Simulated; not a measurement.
# Si (Fd-3m): V_Si, q = −2, part 2 of 2

Aim: the structure, spin and electronic states of V_Si in Si (Fd-3m) with charge −2. The model is a cell of 54 host atoms with 1 Si taken out.

Plane-wave PAW DFT, PBEsol; relaxation and single points of a defect supercell at fixed charge in a uniform background.

So far: Set-up; Relaxing the atoms, PBEsol.

**3. Single point on the relaxed structure**

Level of this step: plane-wave PAW DFT, PBEsol; single point of a charged defect supercell on the structure relaxed with PBEsol.

Defect states can disperse in a cell of this size, so the energy is taken again at a 2×2×2 shifted mesh, on the relaxed structure. This run also reports how far each state near the gap is spread.

The sampling is now a 2×2×2 shifted mesh.

qm2.point/input.yaml

```yaml
crystal:
  checkpoint: "../qm2.relax_smeared.run"
  host: checkpoint
total_charge: -2
basis:
  ecutwfc: 420
  xc_grid: 2
hamiltonian:
  xc: pbesol
kpoints:
  mp_grid: { grid: [2, 2, 2], shift: [0.5, 0.5, 0.5] }
scf:
  occupations: { method: fermi_dirac, width: 0.01 }
  max_iter: 60
output:
  forces: true
  eigenvalues: true
  charged_corrections:
    epsilon: 13.29
    static_epsilon: 13.29
    defect_position: [0.5, 0.5, 0.5]
  eigenstates: { localisation: true }
  populations: true
checkpoint:
  read: "../qm2.relax_smeared.run"
  write: "../qm2.point.run"
  compress: false
  write_wavefunctions: false
  write_every: 100000
```

Run with:

```sh
dft run input.yaml --threads 4 --pin off --max-ram 6594MiB --backend cpu --events-out ev --progress --plain --runs-dir out
```

Numbers of over 12 decimals in the logs are rounded to 6 here.

Log:

```text
[...]
crystal.checkpoint: the structure is that of <dir>, a `relax` run, at its step 14: its result, under pbesol at a charge of -2 e; 53 atoms read, 0 with a starting moment; crystal.structure_sha256 for this input is
[...]
Crystal: 53 atoms, lattice volume = 1082.920 Å³
Basis set: ecut = 420 eV, 21187 PW (Γ), exchange–correlation on 160×160×160 points (8 copies of the dense FFT grid, shifted against one another)
Bands: 160, of which v1, the nominal top of the filled ones, is band 107 counted from 1 (106 counted from 0)
Symmetry: 1 space group operations
[...]
k-points: 4 of 8 (time reversal used)
[...]
iter 1 solved again at ethr=5.10e-4 eV; its pass at ethr=3.10e-3 eV (dr2=1.09e0 eV) is discarded
[...]
SCF iter   9: F=-32921.462622 eV  HF=-32921.462622 eV  |F-HF|=1.56e-8  |Δ(HF+E_count)|=   1.28e-7  Δρ=9.51e-7  dr2=3.76e-8  ethr=4.67e-11  ⟨swp⟩=13.2  Hψ=3464  notcnv=0
SCF 1 converged in 9 iterations: F = -32921.462622 eV  dr2 = 3.76e-8
[...]
SCF converged after 9 iterations
Free energy (F): -32921.462622 eV
[...]
Internal energy: -32921.462620 eV  (E = F + TS)
E sigma→0 (E₀):  -32921.462621 eV
Entropy (-TS):   -0.000002 eV (-0.000 meV/atom)
Fermi energy:    6.467023 eV
[...]
--- Forces (eV/Å), atoms counted from 1 ---
  atom   1  Si     0.01139122     0.01119974     0.01211220
  atom   2  Si    -0.09373198    -0.09255381    -0.03165851
  [... 6 atoms left out ...]
  atom   9  Si    -0.39337543     0.37473879     0.29140063
  atom  10  Si     0.35363882    -0.00855014    -0.01967456
  [... 1 atom left out ...]
  atom  12  Si    -0.07329001    -0.37498009     0.00043609
  [... 3 atoms left out ...]
  atom  16  Si     0.01590203    -0.05240207    -0.48686287
  [... 4 atoms left out ...]
  atom  21  Si     0.37638533    -0.39634377     0.29358646
  atom  22  Si    -0.01013690     0.35154315    -0.02116392
  [... 1 atom left out ...]
  atom  24  Si    -0.37397330    -0.07227147    -0.00102822
  atom  25  Si     0.55997943     0.56089855    -0.24903492
  [... 1 atom left out ...]
  atom  27  Si    -0.50929617    -0.50588761    -0.23648448
  [... 11 atoms left out ...]
  atom  39  Si    -0.05480657     0.01931483    -0.48528993
  [... 14 atoms left out ...]
  max |Σ_I F_I| component: 3.61e-5 eV/Å
--- Charged-cell corrections in eV (Makov–Payne, q = -2.000 e, ε = 13.290) ---
[...]
E_corr1          = +0.609487  (monopole, q²α_M/2εL)
[...]
--- Band table (eV) ---
[...]
[... further k-points left out ...]
--- Löwdin populations: 53 sites ---
  site symbol       q [e]
     0     Si      3.9892
     1     Si      3.9906
  [... 6 atoms left out ...]
     8     Si      4.1082
     9     Si      4.0073
  [... 1 atom left out ...]
    11     Si      4.0052
  [... 3 atoms left out ...]
    15     Si      3.9810
  [... 4 atoms left out ...]
    20     Si      4.1073
    21     Si      4.0077
  [... 1 atom left out ...]
    23     Si      4.0052
    24     Si      4.0387
  [... 1 atom left out ...]
    26     Si      4.0356
  [... 11 atoms left out ...]
    38     Si      3.9810
  [... 14 atoms left out ...]
  spilling = 0.010598 (of n_electrons = 214.000000)
```

It took 44 s on 4 threads of Arm Neoverse V2, shared host; peak memory 3.4 GiB.

Under PBEsol at a 2×2×2 shifted mesh the largest force component on this structure is 0.56 eV/Å, so it isn't at rest in these settings.

From eigenstates.tsv, first k-point; energies on the run's zero. The participation number counts the atoms that a state is spread over, of 53; bands count from 0.

| spin | band | energy (eV) | occupation | participation | largest share on | share |
| --- | --- | --- | --- | --- | --- | --- |
| both | 101 | 5.248 | 2.00 | 34.7 | Si12 | 0.05 |
| both | 102 | 5.331 | 2.00 | 31.4 | Si29 | 0.08 |
| both | 103 | 5.588 | 2.00 | 45.4 | Si10 | 0.04 |
| both | 104 | 5.597 | 2.00 | 46.6 | Si25 | 0.05 |
| both | 105 | 5.876 | 2.00 | 19.2 | Si27 | 0.17 |
| both | 106 | 6.161 | 2.00 | 26.2 | Si25 | 0.13 |
| both | 107 | 6.743 | 0.00 | 50.5 | Si51 | 0.03 |
| both | 108 | 6.761 | 0.00 | 49.4 | Si37 | 0.03 |
| both | 109 | 6.822 | 0.00 | 47.1 | Si35 | 0.03 |
| both | 110 | 6.948 | 0.00 | 42.4 | Si1 | 0.03 |
| both | 111 | 7.000 | 0.00 | 40.6 | Si49 | 0.04 |

Under PBEsol at the first k-point of a 2×2×2 shifted mesh, the highest filled state is spread over 26 of 53 atoms, and the lowest empty one, 0.58 eV above it, is spread over 51 of 53 atoms.

Löwdin populations of the atoms near the centre, and their excess over far atoms of the same element, which can also hold differences between inequivalent host sites (the log counts sites from 0):

```
atom  distance from the centre (Å)  electrons  excess
 Si9                          2.22      4.108   0.123
Si21                          2.23      4.107   0.122
Si25                          3.57      4.039   0.054
Si27                          3.58      4.036   0.051
Si16                          3.75      3.981  -0.004
Si39                          3.76      3.981  -0.004
Si10                          3.81      4.007   0.022
Si22                          3.82      4.008   0.023
```

From the caveats of place-levels on the PBEsol run of this state at a 2×2×2 shifted mesh, each cut to its opening words:

- charge −2: how wide its charge is, is not read beside other atoms or cores, and a band state would take no correction
- charge −2: a band-filling correction moves a carrier to the host's band edge, which changes its energy by -0.195 eV
- charge −2: its alignment with the host at atomic sites is doubtful: the mean over the far sites moves by +0.0891 eV from their farther parts to their nearer, more than [...]

**4. Summary of results**

```
charge                                                                 : −2
total moment                                                           : none, the run has no spin polarisation
energy gained in the first finished relaxation of this state as set up : 1.72 eV, from the randomly displaced start
largest displacement from the ideal sites                              : 1.22 Å
atoms nearest to the centre                                            : Si 2.22, Si 2.23, Si 3.57, Si 3.58, Si 3.75, Si 3.76, Si 3.81 Å
highest filled state at the first k-point                              : spread over 26 of 53 atoms
lowest empty state at the first k-point                                : 0.58 eV above it, spread over 51 of 53 atoms
```

What this shows: At charge −2 the cell relaxes by 1.72 eV from its start (a figure that depends in part on that start) in its first finished relaxation; after the last one (PBEsol) atoms stand up to 1.22 Å from the ideal sites; at the first k-point the highest filled state is spread over 26 of 53 atoms and the lowest empty one lies 0.58 eV above it. place-levels (PBEsol) holds charge −2 at 0 μB (lowest) and 2 μB (0.20 eV over the lowest), and puts (−1/−2) at 0.99 eV (with band filling) above the valence top, with a gap of 0.46 eV. The energy fell by 1.724 eV from the randomly displaced start; against the sites as typed, Si25 ends farthest off, by 1.22 Å, once the mean shift is taken out. Under PBEsol at a 2×2×2 shifted mesh, the place-levels run that reads this state adds a band-filling term of -0.19 eV, which it does where it finds carriers beyond a band edge of the host. Fixed occupations did not converge here, and a width of 0.01 eV did. Keep in mind: PBEsol makes the gap too small and tends to spread out bound carriers; force components of up to 0.56 eV/Å remain in a run at the final settings.

[Logs are printed without paths, hosts, clocks, repeated set-up lines and the standing remarks that a program may print on its own settings, such as how far it seeks lower states.]

[Hosts, paths, dates, database ids (printed as entryN), source tags and the programs' standing remarks are cut or masked in the printed files.]

[A defect's name tells the site on which it was built; relaxed atoms can leave that site.]

[For some hosts the program warned that the k-mesh of the response run may be too coarse for force constants and the static dielectric constant; such warnings are not shown here.]
